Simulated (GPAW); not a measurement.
**Na K-edge XANES of Na2S (Fm-3m)**

What does one-electron theory with a core hole give for the Na K edge of Na2S (Fm-3m)?

Main program and level: GPAW 26.7.0; X-ray absorption from dipole matrix elements to empty bands, plane-wave PAW PBE.

The database entry behind the starting cell differs from later determinations by our own check (about 0.15 % long), so it need not match the best structure at ambient conditions.

## (1) The starting structure

It takes space group Fm-3m (No. 225, cubic). The conventional cell has a = 6.547 Å, b = 6.547 Å, c = 6.547 Å, α = 90.00°, β = 90.00°, γ = 90.00°. S has 8 Na at 2.83 Å nearest. Nearest to Na lie 4 S at 2.83 Å. Farther neighbours and most contacts between anions are not listed.

Structure file:

```
S Na
1.0
     0.00000    3.27350    3.27350
     3.27350    0.00000    3.27350
     3.27350    3.27350    0.00000
S Na
1 2
Direct
  0.00000 0.00000 0.00000
  0.75000 0.75000 0.75000
  0.25000 0.25000 0.25000
```

## (2) Ground state of the crystal

A plain self-consistent run shows whether there is a gap, which decides the set-up of the core-hole run.

Input file scf.py:

```python
import numpy as np
from ase import Atoms
from ase.parallel import parprint, paropen
from gpaw import GPAW, PW, FermiDirac, Mixer, MixerDif, setup_paths
from gpaw.test import gen
setup_paths.insert(0, '.')
gen('Na', name='nch1s', xcname='PBE', corehole=(1, 0, 0), write_xml=True)
from gpaw.mpi import world
world.barrier()

atoms = Atoms('SNa2',
    cell=[[0, 3.2735, 3.2735],
     [3.2735, 0, 3.2735],
     [3.2735, 3.2735, 0]],
    scaled_positions=[[0, 0, 0],
     [0.75, 0.75, 0.75],
     [0.25, 0.25, 0.25]],
    pbc=True)
atoms.calc = calc = GPAW(legacy_gpaw=True, mode=PW(500), xc='PBE', setups={1: 'nch1s'},
    kpts={'size': (7, 7, 7), 'gamma': True}, occupations=FermiDirac(0.05),
    charge=0, mixer=Mixer(0.1, 5, 50), maxiter=150,
    convergence={'density': 0.0001}, txt='scf.txt')
energy = atoms.get_potential_energy() + calc.get_reference_energy()
ef = calc.get_fermi_level()
out = dict(energy=energy, fermi=ef, forces=atoms.get_forces().tolist())
parprint(f'all-electron energy {energy:.4f} eV, Fermi level {ef:.4f} eV')
ev = np.array([[calc.get_eigenvalues(k, s) for k in range(len(calc.get_ibz_k_points()))] for s in range(calc.get_number_of_spins())])
out['homo'], out['lumo'], out['counts'] = ev[ev < ef].max(), ev[ev > ef].min(), sorted(set((ev < ef).sum((0, 2)).tolist()))
out['filled'] = (ev[:, 0] < ef).sum(1).tolist()
import json
with paropen('out.json', 'w') as f:
    json.dump(out, f)
```

The run is started by

```sh
OMP_NUM_THREADS=1 mpirun -n 4 gpaw python scf.py
```

Numbers of over 12 decimals in the logs are rounded to 6 here.

Log:

```text
Input parameters:
  convergence: {density: 0.0001}
  kpts: {gamma: True,
         size: (7, 7, 7)}
  maxiter: 150
  mixer: {backend: pulay,
          beta: 0.1,
          method: separate,
          nmaxold: 5,
          weight: 50}
  mode: {ecut: 500.0,
         name: pw}
  occupations: {fixmagmom: False,
                name: fermi-dirac,
                width: 0.05}
  setups: {1: nch1s}
  xc: PBE

Initialize ...

[... PAW data sets ...]

Reference energy: -19694.841075  # eV

Spin-paired calculation

[... convergence settings ...]
Symmetries present (total): 24
  [... symmetry matrices ...]

343 k-points: 7 x 7 x 7 Monkhorst-Pack grid
20 k-points in the irreducible part of the Brillouin zone
       k-points in crystal coordinates                weights
   0:     0.00000000    0.00000000    0.00000000          1/343
   1:     0.14285714    0.14285714    0.00000000          6/343
   2:     0.14285714    0.14285714    0.14285714          8/343
   3:     0.28571429    0.14285714    0.14285714         12/343
   4:     0.28571429    0.28571429    0.00000000          6/343
   5:     0.28571429    0.28571429    0.14285714         24/343
   6:     0.28571429    0.28571429    0.28571429          8/343
   7:     0.42857143   -0.28571429   -0.28571429         12/343
   8:     0.42857143    0.28571429   -0.42857143         48/343
   9:     0.42857143    0.28571429   -0.28571429         24/343
          ...
  19:     0.42857143    0.42857143    0.42857143          8/343

Wave functions: Plane wave expansion
  Cutoff energy: 500.000 eV
  Number of coefficients (min, max): 1760, 1807
  Pulay-stress correction: 0.000000 eV/Ang^3 (de/decut=0.000000)
  Using FFTW library
  Wavefunction extrapolation:
    Improved wavefunction reuse through dual PAW basis

Occupation numbers: Fermi-Dirac:
  width: 0.0500  # eV

Eigensolver
   Davidson(niter=2)

Densities:
  Coarse grid: 24*24*24 grid
  Fine grid: 48*48*48 grid
  Total Charge: 0.000000

Density mixing:
  Method: separate
  Backend: pulay
  Linear mixing parameter: 0.1
  old densities: 5
  Width of damping distribution: 1.1
  Damping of long wavelength oscillations: 50

[... Hamiltonian set-up ...]
Number of atoms: 3
Number of atomic orbitals: 18
Number of bands in calculation: 16
Number of valence electrons: 20
Bands to converge: occupied

... initialized

Initializing position-dependent things.

Density initialized from atomic densities
Creating initial wave functions:
  16 bands from LCAO basis set

                      Na

            Na

       S

Atomic positions and initial magnetic moments

Positions:
   0 S      0.000000    0.000000    0.000000    ( 0.0000,  0.0000,  0.0000)
   1 Na     4.910250    4.910250    4.910250    ( 0.0000,  0.0000,  0.0000)
   2 Na     1.636750    1.636750    1.636750    ( 0.0000,  0.0000,  0.0000)

Unit cell:
           periodic     x           y           z      points  spacing
  1. axis:    yes    0.000000    3.273500    3.273500    24     0.1575
  2. axis:    yes    3.273500    0.000000    3.273500    24     0.1575
  3. axis:    yes    3.273500    3.273500    0.000000    24     0.1575

  Lengths:   4.629428   4.629428   4.629428
  Angles:   60.000000  60.000000  60.000000

Effective grid spacing dv^(1/3) = 0.1718

iter:   1   -10.401039
iter:   2   -10.218656   -1.88  -1.14
iter:   3    -9.981719   -2.03  -1.21
iter:   4    -9.985676   -2.96  -1.48
iter:   5    -9.991353c  -3.46  -1.84
iter:   6    -9.991325c  -4.58  -2.84
iter:   7    -9.991388c  -5.02  -2.92
iter:   8    -9.991390c  -6.03  -3.41
iter:   9    -9.991375c  -5.27  -3.27
iter:  10    -9.991375c  -6.88  -4.35c
iter:  11    -9.991375c  -8.05c -4.64c

Converged after 11 iterations.

Dipole moment: (0.000000, 0.000000, 0.000000) |e|*Ang

Energy contributions relative to reference atoms: (reference = -19694.841075)

Kinetic:        +12.319363
Potential:      -11.428659
External:        +0.000000
XC:             -10.876372
Entropy (-ST):   -0.000000
Local:           -0.005707
SIC:             +0.000000
--------------------------
Free energy:     -9.991375
Extrapolated:    -9.991375

Showing only first 2 kpts
 Kpt  Band  Eigenvalues  Occupancy
  0     8      0.26715    2.00000
  0     9      0.26715    2.00000
  0    10      2.75624    0.00000
  0    11      7.99325    0.00000

  1     8      0.17340    2.00000
  1     9      0.17340    2.00000
  1    10      3.52680    0.00000
  1    11      7.55726    0.00000

Fermi level: 1.34054

Gap: 2.489 eV
Transition (v -> c):
  (s=0, k=0, n=9, [0.00, 0.00, 0.00]) -> (s=0, k=0, n=10, [0.00, 0.00, 0.00])
No difference between direct/indirect transitions

Forces in eV/Ang:
  0 S     0.00000    0.00000    0.00000
  1 Na   -0.00000   -0.00000   -0.00000
  2 Na   -0.00000    0.00000    0.00000
Scalar-relativistic atomic PBE calculation for Na (Sodium, Z=11)
Core hole in 1s state (1s occupation: 2.0)
450 radial gridpoints.
|------------------------------------------------|
|------------------------------------------------|
[... the atom generator's iteration count ...]

Energy contributions:
-------------------------
Kinetic:     +162.450211
XC:           -14.303683
Potential:   -310.527477
-------------------------
Total:       -162.380949

state      eigenvalue         ekin         rmax
-----------------------------------------------
1s^2.0 :   -37.985341    56.398851        0.093
2s^2.0 :    -2.085503     6.845256        0.607
2p^6.0 :    -1.053663     5.936542        0.542
3s^1.0 :    -0.100834     0.342748        3.323
3p^0.0 :    -0.027321     0.152607        4.916
-----------------------------------------------
(units: Bohr and Hartree)

Generating PAW setup
Kinetic energy of the core from tauc = 126.685197
Cutoffs:
rc(s)=2.270
rc(p)=2.300
rc(d)=2.340
rc(vbar)=2.330
rc(comp)=2.230
rc(nct)=2.340

Kinetic energy of the core states: 126.488213
Charge: 0.0
Core electrons: 4.0
Valence electrons: 7.0
Pseudo-core charge: 0.139464
Shape function alpha=2.011
Pseudo-electron charge 1.878602
state    eigenvalue         norm
--------------------------------
3s(1) :    -0.100834     0.998235
*s    :     0.899166
2p(6) :    -1.053663     0.123484
3p(0) :    -0.027321     0.995261
*d    :     0.000000
--------------------------------

Diagonalizing with gridspacing h=0.050

state   all-electron     PAW
-------------------------------
3s:      -0.100834    -0.100842
2p:      -1.053663    -1.053929
*d:                    0.024241
*f:                    0.059215
-------------------------------
all-electron energy -19704.8325 eV, Fermi level 1.3405 eV
```

Elapsed: 4.2 s, on 4 MPI ranks of Arm Neoverse V2, shared host; peak memory 0.18 GiB.

The mesh shows a gap of 2.49 eV, so the hole is first treated in a charged cell, without the excited electron.

## (3) Spectrum without a core hole, Na atom 2

This cheap baseline ignores the attraction of the hole: it shows the absorber's empty states as they are in the ground state. The data set with a hole of occupation 0 only carries the core orbital.

The absorber has 4 S at 2.83 Å (tetrahedral, site symmetry -43m).

Input file xas.py:

```python
import numpy as np
from ase import Atoms
from ase.parallel import parprint, paropen
from gpaw import GPAW, PW, FermiDirac, Mixer, MixerDif, setup_paths
from gpaw.test import gen
setup_paths.insert(0, '.')
gen('Na', name='nch1s', xcname='PBE', corehole=(1, 0, 0), write_xml=True)
from gpaw.mpi import world
world.barrier()

atoms = Atoms('SNa2',
    cell=[[0, 3.2735, 3.2735],
     [3.2735, 0, 3.2735],
     [3.2735, 3.2735, 0]],
    scaled_positions=[[0, 0, 0],
     [0.75, 0.75, 0.75],
     [0.25, 0.25, 0.25]],
    pbc=True)
atoms.calc = calc = GPAW(legacy_gpaw=True, mode=PW(500), xc='PBE', setups={1: 'nch1s'},
    kpts={'size': (7, 7, 7), 'gamma': True}, occupations=FermiDirac(0.02),
    charge=0, mixer=Mixer(0.1, 5, 50), maxiter=150,
    convergence={'density': 0.0001}, txt='scf.txt')
energy = atoms.get_potential_energy() + calc.get_reference_energy()
ef = calc.get_fermi_level()
out = dict(energy=energy, fermi=ef, forces=atoms.get_forces().tolist())
parprint(f'all-electron energy {energy:.4f} eV, Fermi level {ef:.4f} eV')
ev = np.array([[calc.get_eigenvalues(k, s) for k in range(len(calc.get_ibz_k_points()))] for s in range(calc.get_number_of_spins())])
out['homo'], out['lumo'], out['counts'] = ev[ev < ef].max(), ev[ev > ef].min(), sorted(set((ev < ef).sum((0, 2)).tolist()))
out['filled'] = (ev[:, 0] < ef).sum(1).tolist()

from ase.units import Ha
from gpaw.xas import dipole_matrix_elements
nb = int(calc.get_number_of_electrons() / 2) + 45
top, nb = nb, nb + 8 + nb // 12
nscf = calc.fixed_density(kpts={'size': (6, 6, 6), 'gamma': True}, nbands=nb,
    convergence={'bands': top, 'eigenstates': 1e-5}, maxiter=60, txt='nscf.txt')
cell = atoms.cell.array
ops = [cell.T @ U.T @ np.linalg.inv(cell.T) for U in nscf.wfs.kd.symmetry.op_scc]
filled = [10]  # bands filled in the ground state, by spin
E = np.arange(-25, 34, 0.1)
fwhm = np.interp(E, [4, 25], [0.9, 3.5])
Y, X, zero, highest = 0, 0, 1e9, 1e9
for spin in range(nscf.get_number_of_spins()):
    wfs = nscf.wfs
    A = dipole_matrix_elements(wfs.setups[1])
    eps = np.zeros((wfs.kd.nibzkpts, nb))
    d = np.zeros((3, A.shape[1], wfs.kd.nibzkpts, nb), complex)
    for kpt in wfs.kpt_u:
        if kpt.s == spin and 1 in kpt.P_ani:
            eps[kpt.k] = kpt.eps_n * Ha
            d[:, :, kpt.k] = (kpt.weight * wfs.nspins / 2) ** 0.5 * np.inner(A, kpt.P_ani[1])
    world.sum(eps)
    world.sum(d)
    T = np.einsum('amkn,bmkn->abkn', d, d.conj()).real
    T = sum(np.einsum('ai,ijkn,bj->abkn', R, T, R) for R in ops) / len(ops)
    empty = np.ones_like(eps, bool) & (np.arange(nb) >= filled[spin])
    zero, highest = min(zero, eps[empty].min()), min(highest, eps[:, top - 1].min())
    lines = [(eps, T, empty)] if spin == 0 else lines + [(eps, T, empty)]
for eps, T, empty in lines:
    f = np.einsum('aakn->akn', T).reshape(3, -1)
    x = eps.ravel() - zero
    w = np.interp(x, E, fwhm) / 2.35482
    g = np.exp(-0.5 * ((E[:, None] - x) / w) ** 2) / (w * (2 * np.pi) ** 0.5)
    Y = Y + (f * empty.ravel()) @ g.T
    X = X + (f * ~empty.ravel()) @ g.T
out.update(E=E.round(2).tolist(), xas=Y.tolist(), xes=X.tolist(), zero=zero, valid=highest - zero, nk=len(eps), nb=nb)
for i in range(0, len(E), 10):
    parprint(f'{E[i]:7.2f}', *(f'{v:10.3e}' for v in Y[:, i]))
import json
with paropen('out.json', 'w') as f:
    json.dump(out, f)
```

The run is started by

```sh
OMP_NUM_THREADS=1 mpirun -n 4 gpaw python xas.py
```

Log:

```text
Input parameters:
  convergence: {density: 0.0001}
  kpts: {gamma: True,
         size: (7, 7, 7)}
  maxiter: 150
  mixer: {backend: pulay,
          beta: 0.1,
          method: separate,
          nmaxold: 5,
          weight: 50}
  mode: {ecut: 500.0,
         name: pw}
  occupations: {fixmagmom: False,
                name: fermi-dirac,
                width: 0.02}
  setups: {1: nch1s}
  xc: PBE

Initialize ...

[...]
*d    :     0.000000
--------------------------------

Diagonalizing with gridspacing h=0.050

state   all-electron     PAW
-------------------------------
3s:      -0.100834    -0.100842
2p:      -1.053663    -1.053929
*d:                    0.024241
*f:                    0.059215
-------------------------------
all-electron energy -19704.8325 eV, Fermi level 0.6905 eV
[...]
32.00  6.324e-06  6.324e-06  6.324e-06
  33.00  6.266e-06  6.266e-06  6.266e-06
[key lines of the parts left out:]
Converged after 11 iterations.
Dipole moment: (0.000000, 0.000000, 0.000000) |e|*Ang
Free energy:     -9.991375
Fermi level: 0.69055
```

Elapsed: 8.8 s, on 4 MPI ranks; peak memory 0.21 GiB.

The Na K spectrum, Na atom 2, no core hole (energy from the lowest empty level; intensity scaled to a mean of 1 over the first 20 eV):

```tsv
E (eV)	intensity
-2.00	0.00
-1.25	0.00
-0.50	0.00
0.25	0.01
1.00	0.07
1.75	0.43
2.50	0.50
3.25	0.34
4.00	0.68
4.75	1.42
5.50	1.61
6.25	1.30
7.00	1.42
7.75	1.00
8.50	0.91
9.25	1.08
10.00	0.89
10.75	0.77
11.50	1.01
12.25	1.13
13.00	1.08
13.75	1.16
14.50	1.32
15.25	1.30
16.00	1.20
16.75	1.17
17.50	1.21
18.25	1.27
19.00	1.30
19.75	1.27
20.50	1.24
21.25	1.23
22.00	1.18
22.75	1.09
23.50	1.02
24.25	0.99
25.00	0.96
25.75	0.89
26.50	0.78
27.25	0.65
28.00	0.56
28.75	0.53
29.50	0.53
30.25	0.56
31.00	0.59
```

Main maxima below 24 eV (height): 2.2 eV (0.53), 5.2 eV (1.70), 6.8 eV (1.44), 9.3 eV (1.08), 12.2 eV (1.13), 14.8 eV (1.33) and 18.9 eV (1.30). A K edge sees empty p states on the absorber.

The same matrix elements for filled bands give the Na K emission of Na atom 2 (ground-state approximation; energy from the lowest empty level, largest value 1):

```tsv
E (eV)	emission
-24.00	0.19
-23.25	0.00
-22.50	0.00
-21.75	0.00
-21.00	0.00
-20.25	0.00
-19.50	0.00
-18.75	0.00
-18.00	0.00
-17.25	0.00
-16.50	0.00
-15.75	0.00
-15.00	0.00
-14.25	0.00
-13.50	0.00
-12.75	0.00
-12.00	0.00
-11.25	0.00
-10.50	0.00
-9.75	0.00
-9.00	0.00
-8.25	0.00
-7.50	0.00
-6.75	0.00
-6.00	0.00
-5.25	0.00
-4.50	0.00
-3.75	0.00
-3.00	0.00
-2.25	0.00
-1.50	0.00
-0.75	0.00
0.00	0.00
0.75	0.00
1.50	0.00
2.25	0.00
3.00	0.00
```

Emission maxima: -24.8 eV (1.00).

## (4) Reference energy of the supercell

The photon energy needs a difference of total energies, so the cell and mesh of the coming hole run are first run without a hole.

Edit scf.py of step 2 so:

```diff
@@ -10,12 +10,21 @@
 
-atoms = Atoms('SNa2',
-    cell=[[0, 3.2735, 3.2735],
-     [3.2735, 0, 3.2735],
-     [3.2735, 3.2735, 0]],
+atoms = Atoms('S4Na8',
+    cell=[[0, 0, 6.547],
+     [6.547, 0, 0],
+     [0, 6.547, 0]],
     scaled_positions=[[0, 0, 0],
+     [0, 0.5, 0.5],
+     [0.5, 0.5, 0],
+     [0.5, 0, 0.5],
      [0.75, 0.75, 0.75],
-     [0.25, 0.25, 0.25]],
+     [0.75, 0.25, 0.25],
+     [0.25, 0.25, 0.75],
+     [0.25, 0.75, 0.25],
+     [0.25, 0.25, 0.25],
+     [0.25, 0.75, 0.75],
+     [0.75, 0.75, 0.25],
+     [0.75, 0.25, 0.75]],
     pbc=True)
-atoms.calc = calc = GPAW(legacy_gpaw=True, mode=PW(500), xc='PBE', setups={1: 'nch1s'},
-    kpts={'size': (7, 7, 7), 'gamma': True}, occupations=FermiDirac(0.05),
+atoms.calc = calc = GPAW(legacy_gpaw=True, mode=PW(500), xc='PBE', setups={4: 'nch1s'},
+    kpts={'size': (3, 3, 3), 'gamma': True}, occupations=FermiDirac(0.02),
     charge=0, mixer=Mixer(0.1, 5, 50), maxiter=150,
```

The run is started by

```sh
OMP_NUM_THREADS=1 mpirun -n 4 gpaw python scf.py
```

Log:

```text
Input parameters:
  convergence: {density: 0.0001}
  kpts: {gamma: True,
         size: (3, 3, 3)}
  maxiter: 150
  mixer: {backend: pulay,
          beta: 0.1,
          method: separate,
          nmaxold: 5,
          weight: 50}
  mode: {ecut: 500.0,
         name: pw}
  occupations: {fixmagmom: False,
                name: fermi-dirac,
                width: 0.02}
  setups: {4: nch1s}
  xc: PBE

Initialize ...

[...]
3s(1) :    -0.100834     0.998235
*s    :     0.899166
2p(6) :    -1.053663     0.123484
3p(0) :    -0.027321     0.995261
*d    :     0.000000
--------------------------------

Diagonalizing with gridspacing h=0.050

state   all-electron     PAW
-------------------------------
3s:      -0.100834    -0.100842
2p:      -1.053663    -1.053929
*d:                    0.024241
*f:                    0.059215
-------------------------------
all-electron energy -78819.3292 eV, Fermi level 0.7105 eV
[key lines of the parts left out:]
Converged after 12 iterations.
Dipole moment: (0.000000, 0.000000, 0.000000) |e|*Ang
Free energy:    -39.965459
Fermi level: 0.71054
```

Run time: 13 s. Hardware: 4 MPI ranks; peak memory 0.24 GiB.

Reference energy: -78819.329 eV with the cores included.

(Part 1 of 3 ends here.)

[Banner, clock and machine lines of the logs are left out without a mark of their own.]

[Logs are printed without paths, hosts, clocks, repeated set-up lines and the standing remarks that a program may print on its own settings, such as how far it seeks lower states.]

[Hosts, paths, dates, database ids (printed as entryN), source tags and the programs' standing remarks are cut or masked in the printed files.]

[Lists of maxima count a maximum above −3 eV only where it reaches 4 % of the highest in the window and stands out from its surroundings by 2 % of it (1.5 % where it reaches 55 %); shoulders and weaker maxima are passed over, and of the rest the first, up to two pre-edge ones and the few strongest are named.]
